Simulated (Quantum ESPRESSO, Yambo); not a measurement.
# PbSe (Clausthalite): Bethe-Salpeter spectra with Yambo, part 2 of 3

How far does the k mesh set the exciton binding of PbSe (Clausthalite)?

Quantum ESPRESSO 7.5 and Yambo 5.3.0; PBE and many-body steps on it, plane waves. Known limits of the many-body steps: not at the basis limit; model gap, bands may invert with spin-orbit coupling; mesh may overstate the screening; screening runs away on this mesh; no spin-orbit coupling in some runs; coarse k mesh; bindings not settled in the k mesh.

So far. Step 4 (Screening and self-energy, 4×4×4 mesh, 107 bands …): The gap on the mesh goes from 0.30 eV to 0.32 eV, a correction of +0.02 eV. Step 5 (Empty states on the mesh, 4×4×4 mesh, 72 bands): On this mesh the gap is 0.192 eV.

## Step 7: Excitons

Light makes an electron and a hole together. The Bethe-Salpeter equation adds their screened attraction and their exchange, in a window of bands around the gap.

This step: Bethe-Salpeter equation on PBE with a scissors shift with spin-orbit coupling, plane waves, norm-conserving pseudopotentials.

The input, bse3.in:

```
optics
bss
bse
em1s
dipoles
rim_cut
RandQpts= 1000000
RandGvec= 1 RL
Chimod= "HARTREE"
BSKmod= "SEX"
BSEmod= "resonant"
BSSmod= "d"
BSENGexx= 20 Ry
BSENGBlk= 4 Ry
% BSEQptR
 1 | 1 |
%
% BSEBands
 43 | 48 |
%
% BEnRange
 0 | 2 | eV
%
% BDmRange
 0.1 | 0.1 | eV
%
BEnSteps= 41
% BLongDir
 1 | 0 | 0 |
%
% BndsRnXs
 27 | 72 |
%
NGsBlkXs= 4 Ry
% LongDrXs
 1 | 1 | 1 |
%
% KfnQP_E
 0.024 | 1.0 | 1.0 |
%
WRbsWF
FFTGvecs= 47 Ry
```

Launch:

```
$ OMP_NUM_THREADS=2 mpirun -n 2 yambo -F bse3.in -J bse3 -C bse3 > bse3.log
```

What it wrote:

```text
 Yambo, version 5.3.0

 [02] CORE Variables Setup
 =========================

  [... cell, symmetries and grids as in the set-up ...]

  [02.05] Energies & Occupations
  ==============================

  [X] === General ===
  [X] Electronic Temperature                        :  0.000000  0.000000 [eV K]
  [X] Bosonic    Temperature                        :  0.000000  0.000000 [eV K]
  [X] Finite Temperature mode                       : no
  [X] El. density                                   :  0.80221E+24 [cm-3]
  [X] Fermi Level                                   :  10.70151 [eV]

  [X] === Gaps and Widths ===
  [X] Conduction Band Min                           :  0.192079 [eV]
  [X] Valence Band Max                              :  0.000000 [eV]
  [X] Filled Bands                                  :   46
  [X] Empty Bands                                   :   47   72
  [X] Direct Gap                                    :  0.192079 [eV]
  [X] Direct Gap localized at k                     :  3
  [X] Indirect Gap                                  :  0.192079 [eV]
  [X] Indirect Gap between kpts                     :  3  3
  [X] Last valence band width                       :  2.874001 [eV]
  [X] 1st conduction band width                     :  3.725590 [eV]

 [03] Transferred momenta grid and indexing
 ==========================================

 [BZ sampling] Q-grid is User defined and/or read from the database

 IBZ Q-points                                      :   8
 BZ  Q-points                                      :   64

 K/Q-points units:
 rlu = crystal or reduced units; cc = cartesian coordinates; iku = interal k-units

 Q [1]          [rlu]:  0.000000  0.000000  0.000000
 Q [2]          [rlu]: -0.51579E-17 -0.51579E-17  0.25000
 Q [3]          [rlu]:  0.10316E-16  0.10316E-16 -0.50000
 Q [4]          [rlu]:  0.93036E-17  0.25000      0.25000
 Q [5]          [rlu]:  0.22598E-16  0.25000      0.50000
 Q [6]          [rlu]:  0.10316E-16  0.25000     -0.25000
 Q [7]          [rlu]: -0.18607E-16 -0.50000     -0.50000
 Q [8]          [rlu]:  0.250000 -0.500000 -0.250000

  [03.01] X + BSE indexes
  =======================

   [03.01.01] Sigma indexes
   ========================

 [04] Coloumb potential Random Integration (RIM)
 ===============================================

  [04.01] RIM initialization
  ==========================

  * Diagonal components only detected *

  8 x (sBL volume)        :  0.080128 [a.u.]
  sBZ random points       :  1000000
  Points outside the sBZ  :   7987327
  RL volume               :  0.641021 [a.u.]
  Integrated volume       :  0.642038 [a.u.]

  [04.02] RIM integrals
  =====================

  Gamma point sphere radius             :  0.078201 [a.u.]
  Points outside the sphere             :   799513
  [Int_sBZ(q=0) 1/q^2]*(Vol_sBZ)^(-1/3) =:  7.764325
                                 should be <:  7.795600

  Summary of Coulomb integrals for non-metallic bands |Q|[au] RIM/Bare

  Q [1] 0.100000E-4 0.995988 * Q [2] 0.235200 1.066323
  Q [4] 0.271586 1.065367 * Q [6] 0.384081 1.027419
  Q [5] 0.450374 1.020609 * Q [3] 0.470401 1.018019
  Q [7] 0.543172 1.014680 * Q [8] 0.607285 1.011727

 [05] External/Internal QP corrections
 =====================================

 [QP_apply] Action to be applied: USER defined scissor

  [05.01]  QP corrections report
  ==============================

  [K+QP] === General ===
  [K+QP] Electronic Temperature                     :  0.000000  0.000000 [eV K]
  [K+QP] Bosonic    Temperature                     :  0.000000  0.000000 [eV K]
  [K+QP] Finite Temperature mode                    : no
  [K+QP] El. density                                :  0.80221E+24 [cm-3]
  [K+QP] Fermi Level                                :  0.000000 [eV]

  [K+QP] === Gaps and Widths ===
  [K+QP] Conduction Band Min                        :  0.216079 [eV]
  [K+QP] Valence Band Max                           :  0.000000 [eV]
  [K+QP] Filled Bands                               :   46
[...]

 [11] Game Over & Game summary
```

This step gave:

```yaml
transitions_in_the_window: 512
direct_gap_of_the_transition_levels: 0.2161 eV
lowest_state: 0.1913 eV
first_strong_exciton_over_a_fiftieth_of_the_strongest_listed: 0.2017 eV
binding_of_the_lowest_state_below_the_direct_gap: 0.02475 eV
coulomb_term_of_one_mesh_cell: 0.005446 eV
```

The lowest state lies at 0.191 eV, 0.025 eV under the direct gap.

Lines within 3 meV are set at the lowest of them, and the highest group, which the list may cut short, is left out. Lines of the exciton spectrum (strongest = 100):

```tsv
position (eV)	lines merged	strength, relative
0.191	1	0.0
0.202	3	100
0.219	8	0.0
0.228	1	0.0
0.235	3	5.0
1.438	6	0.0
```

Field along x; broadening 0.1 eV; transition window only. Limits: finite bands, cutoff and mesh; screening runs away on this mesh. Table of ε₂ by photon energy; read off at these points:

```tsv
photon energy (eV)	BSE	no electron-hole interaction
0.000	185	167
0.050	284	251
0.100	459	402
0.150	738	657
0.200	942	920
0.250	776	846
0.300	491	554
0.400	195	215
0.450	134	146
0.500	97.1	104
0.550	73.2	78.0
0.600	57.0	60.3
0.650	45.6	48.0
0.700	37.4	39.1
0.750	31.2	32.4
0.800	26.4	27.4
0.850	22.7	23.5
0.900	19.7	20.4
0.950	17.4	17.9
1.050	13.9	14.2
1.100	12.6	12.8
1.150	11.5	11.7
1.200	10.7	10.8
1.250	9.96	10.1
1.300	9.44	9.55
1.350	9.09	9.16
1.400	8.92	8.95
1.450	8.98	8.95
1.500	9.35	9.23
1.550	10.2	9.93
1.600	11.8	11.3
1.700	20.7	18.9
1.750	29.8	27.5
1.800	37.0	37.4
1.850	33.2	36.3
1.900	23.4	25.8
1.950	16.2	17.6
2.000	12.1	12.9
```

## Step 8: Empty states on the mesh, 6×6×6 mesh, 72 bands

This step: Quantum ESPRESSO 7.5; DFT, PBE with spin-orbit coupling, plane waves, norm-conserving pseudopotentials.

The input, pw.in:

```
&control
  calculation = 'nscf'
  prefix = 'x'
  outdir = 'o'
  pseudo_dir = 'pseudo'
/
&system
  ibrav = 0
  nat = 2
  ntyp = 2
  ecutwfc = 104.0
  nbnd = 72
  force_symmorphic = .true.
  noncolin = .true.
  lspinorb = .true.
/
&electrons
  conv_thr = 1e-9
  electron_maxstep = 80
  diago_full_acc = .true.
  diago_thr_init = 5e-6
/
ATOMIC_SPECIES
  Pb 207.2 Pb.upf
  Se 78.971 Se.upf
CELL_PARAMETERS angstrom
  -0.0000000000 3.0606500000 3.0606500000
  3.0606500000 -0.0000000000 3.0606500000
  3.0606500000 3.0606500000 -0.0000000000
ATOMIC_POSITIONS crystal
  Pb 0.0000000000 0.0000000000 0.0000000000
  Se 0.5000000000 0.5000000000 0.5000000000
K_POINTS automatic
  6 6 6 0 0 0
```

Launch:

```
$ OMP_NUM_THREADS=1 mpirun -n 4 pw.x -nk 4 -in pw.in > pw.out
```

What it wrote:

```text
[banner, memory and clock lines left out]
Program PWSCF v.7.5 starts

     Atomic positions and unit cell read from directory:
     o/x.save/

     Message from routine setup:
     using ibrav=0 with symmetry is DISCOURAGED, use correct ibrav instead

     G-vector sticks info

     bravais-lattice index     =            0
     lattice parameter (alat)  =       8.1795  a.u.
     unit-cell volume          =     386.9614 (a.u.)^3
     number of atoms/cell      =            2
     number of atomic types    =            2
     number of electrons       =        46.00
[...]
k = 0.2357 0.2357-0.2357 (  6952 PWs)   bands (ev):

  -196.7766-196.7766-140.2502-140.2502-134.3785-134.3785-134.3785-134.3785
  -128.2820-128.2820 -86.7174 -86.7174 -64.3873 -64.3873 -64.3873 -64.3873
[...]
19.4598  19.4598  22.5841  22.5841  24.0148  24.0148  24.3365  24.3365
    24.7323  24.7323  25.3607  25.3607  25.4271  25.4271  26.9144  26.9144

          k =-0.3536-0.3536 0.3536 (  6934 PWs)   bands (ev):

     [... further k-points ...]

     highest occupied, lowest unoccupied level (ev):    10.7015   10.8936

     XML data file, pseudopotentials, collected wavefunctions
```

Elapsed: 19 s, on 4 MPI ranks; peak memory 0.64 GiB; 76 s of CPU time.

Numbers from this step:

```yaml
gap: 0.1921 eV
k_of_the_valence_top: 0, 0, -0.5
k_of_the_conduction_bottom: 0, 0, -0.5
least_direct_gap: 0.1921 eV
k_points_computed: 16
lowest_point_of_the_top_converged_band_above_the_valence_top: 15.29 eV
```

On this mesh the gap is 0.192 eV.

## Step 9: Conversion and set-up

This step: Yambo 5.3.0; conversion and set-up on PBE with spin-orbit coupling, plane waves, norm-conserving pseudopotentials.

Launch:

```
$ (cd o/x.save; p2y > p2y.log; mv SAVE ../..); yambo > setup.log
```

What it wrote:

```text
 Yambo, version 5.3.0

 [02] CORE Variables Setup
 =========================

  [02.01] Unit cells
  ==================

  Cell kind             :  FCC
  Atoms in the cell     :  Pb  Se
  number of Pb atoms    :  1
  number of Se atoms    :  1

  List of atomic masses
  Mass of Pb    :  207.2000
  Mass of Se    :  78.97100

  List of atomic coordinates    : [cc]
  Pb1       :  0.000000  0.000000  0.000000  order 1
  Se1       :  5.783790  5.783790  5.783790  order 2

  Alat factors          :  5.783790  5.783790  5.783790 [a.u.]
  Direct lattice volume :  386.9614 [a.u.]
[...]
Q [ 1]         [rlu]:  0.000000  0.000000  0.000000
 Q [ 2]         [rlu]:  0.89685E-17 -0.18787E-16  0.16667
 Q [ 3]         [rlu]:  0.17937E-16 -0.37574E-16  0.33333
[...]
Q [ 8]         [rlu]:  0.10316E-16  0.16667     -0.33333
 Q [ 9]         [rlu]:  0.98185E-17  0.16667     -0.16667
 Q [10]         [rlu]:  0.12405E-16  0.33333      0.33333
     [... 4 further rows ...]
 Q [15]         [rlu]:  0.166667  0.333333 -0.333333
 Q [16]         [rlu]:  0.166667 -0.500000 -0.333333

  [03.01] X indexes
  =================

   [03.01.01] Sigma indexes
   ========================

 [06] Game Over & Game summary
```

## Step 10: k mesh (6×6×6)

This step: Bethe-Salpeter equation on PBE with a scissors shift with spin-orbit coupling, plane waves, norm-conserving pseudopotentials.

bse5.in is the same as bse3.in of step 7.

Launch:

```
$ OMP_NUM_THREADS=2 mpirun -n 2 yambo -F bse5.in -J bse5 -C bse5 > bse5.log
```

What it wrote:

```text
 Yambo, version 5.3.0

 [02] CORE Variables Setup
 =========================

  [... cell, symmetries and grids as in the set-up ...]

  [02.05] Energies & Occupations
  ==============================

  [X] === General ===
  [X] Electronic Temperature                        :  0.000000  0.000000 [eV K]
  [X] Bosonic    Temperature                        :  0.000000  0.000000 [eV K]
  [X] Finite Temperature mode                       : no
  [X] El. density                                   :  0.80221E+24 [cm-3]
  [X] Fermi Level                                   :  10.70151 [eV]

  [X] === Gaps and Widths ===
  [X] Conduction Band Min                           :  0.192079 [eV]
  [X] Valence Band Max                              :  0.000000 [eV]
  [X] Filled Bands                                  :   46
  [X] Empty Bands                                   :   47   72
  [X] Direct Gap                                    :  0.192079 [eV]
  [X] Direct Gap localized at k                     :   4
  [X] Indirect Gap                                  :  0.192079 [eV]
  [X] Indirect Gap between kpts                     :   4   4
  [X] Last valence band width                       :  2.874001 [eV]
  [X] 1st conduction band width                     :  3.725590 [eV]

 [03] Transferred momenta grid and indexing
 ==========================================

 [BZ sampling] Q-grid is User defined and/or read from the database

 IBZ Q-points                                      :  16
 BZ  Q-points                                      :  216

 K/Q-points units:
 rlu = crystal or reduced units; cc = cartesian coordinates; iku = interal k-units

 Q [ 1]         [rlu]:  0.000000  0.000000  0.000000
 Q [ 2]         [rlu]:  0.89685E-17 -0.18787E-16  0.16667
[...]
X matrix size                                    :   65
  X band range                                     :   27   72
  X e/h energy range                               : -1.000000 -1.000000 [eV]
  X Time ordering                                  : T
  X Hxc Kernel                                     : HARTREE
  X Drude frequency                                :  0.000000  0.000000
  X poles                                          :  100.0000 [o/o]
  RL vectors in the sum                            :  2109
  [r,Vnl] included                                 : yes
  Field direction                                  :  0.577350E-5  0.577350E-5  0.577350E-5
  BZ energy Double Grid                            : no
  BZ energy DbGd points                            : 0
  BZ Q point size factor                           : -1.000000
  X Optical Averaged directions                    : none

 [08] Bethe Salpeter Equation driver
 ===================================

  [08.01] Bethe Salpeter Equation @q1
  ===================================

   [08.01.01] Transition pre-analysis @q1
   ======================================

   [08.01.02] Transition Groups build-up @q1
   =========================================

   [BSK] Transition groups (total):   32
   [BSK] Size (resonant):  1728
   [BSK]         (total):  1728
   [BSK] N. of matrices :  1

   [08.01.03] Loading Dipoles @q1
   ==============================

   [08.01.04] Independent Particles properties @q1
   ===============================================

   ==========================================================

   [BSE] Exchange components :   609
   [BSE] Correlation components :    65   385

    [08.01.05.01] Screened interaction header I/O
    =============================================

    [08.01.05.02] Main kernel loop
    ==============================

    [08.01.05.03] Wave-Function Phases
    ==================================

    [BSE] WF phases found       :  28.16840 [o/o]

   [08.01.06] BSE solver(s) @q1
   ============================

   [08.01.07] Diago Solver @q1
   ===========================

 [11] Game Over & Game summary
```

This step gave:

```
transitions in the window                                      : 1728
direct gap of the transition levels                            : 0.2161 eV
lowest state                                                   : 0.2038 eV
first strong exciton (over a fiftieth of the strongest listed) : 0.2070 eV
binding of the lowest state below the direct gap               : 0.01225 eV
Coulomb term of one mesh cell                                  : 0.01113 eV
```

The binding is 1.1 times the screened Coulomb term of one mesh cell (0.01 eV), so it is not shown settled.

The lowest state lies at 0.204 eV, 0.012 eV under the direct gap.

Field along x; broadening 0.1 eV; transition window only. Limits: finite bands, cutoff and mesh; screening runs away on this mesh; exciton not shown settled in the k mesh. The ε₂ by photon energy; read off at these points:

```tsv
photon energy (eV)	BSE	no electron-hole interaction
0.000	53.5	49.6
0.100	131	119
0.200	280	273
0.300	152	164
0.400	60.4	64.3
0.500	30.2	31.5
0.550	22.9	23.7
0.650	14.6	14.9
0.750	10.4	10.5
0.850	8.14	8.05
0.950	6.96	6.71
1.050	6.60	6.14
1.150	7.17	6.30
1.250	9.43	7.57
1.350	16.4	11.5
1.450	36.0	23.9
1.500	44.2	35.3
1.600	32.1	36.0
1.700	20.2	23.8
1.800	11.7	12.4
1.900	9.70	9.10
2.000	11.6	9.53
```

[end of part 2 of 3]

[Paths, hosts, dates, memory and timing lines, banners, echoed tables and standing remarks are left out of the program output.]

[Logs are printed without paths, hosts, clocks, repeated set-up lines and the standing remarks that a program may print on its own settings, such as how far it seeks lower states.]

[Runs of the session that timed out or met a known fault of the program may be left out.]

[Hosts, paths, dates, database ids (printed as entryN), source tags and the programs' standing remarks are cut or masked in the printed files.]
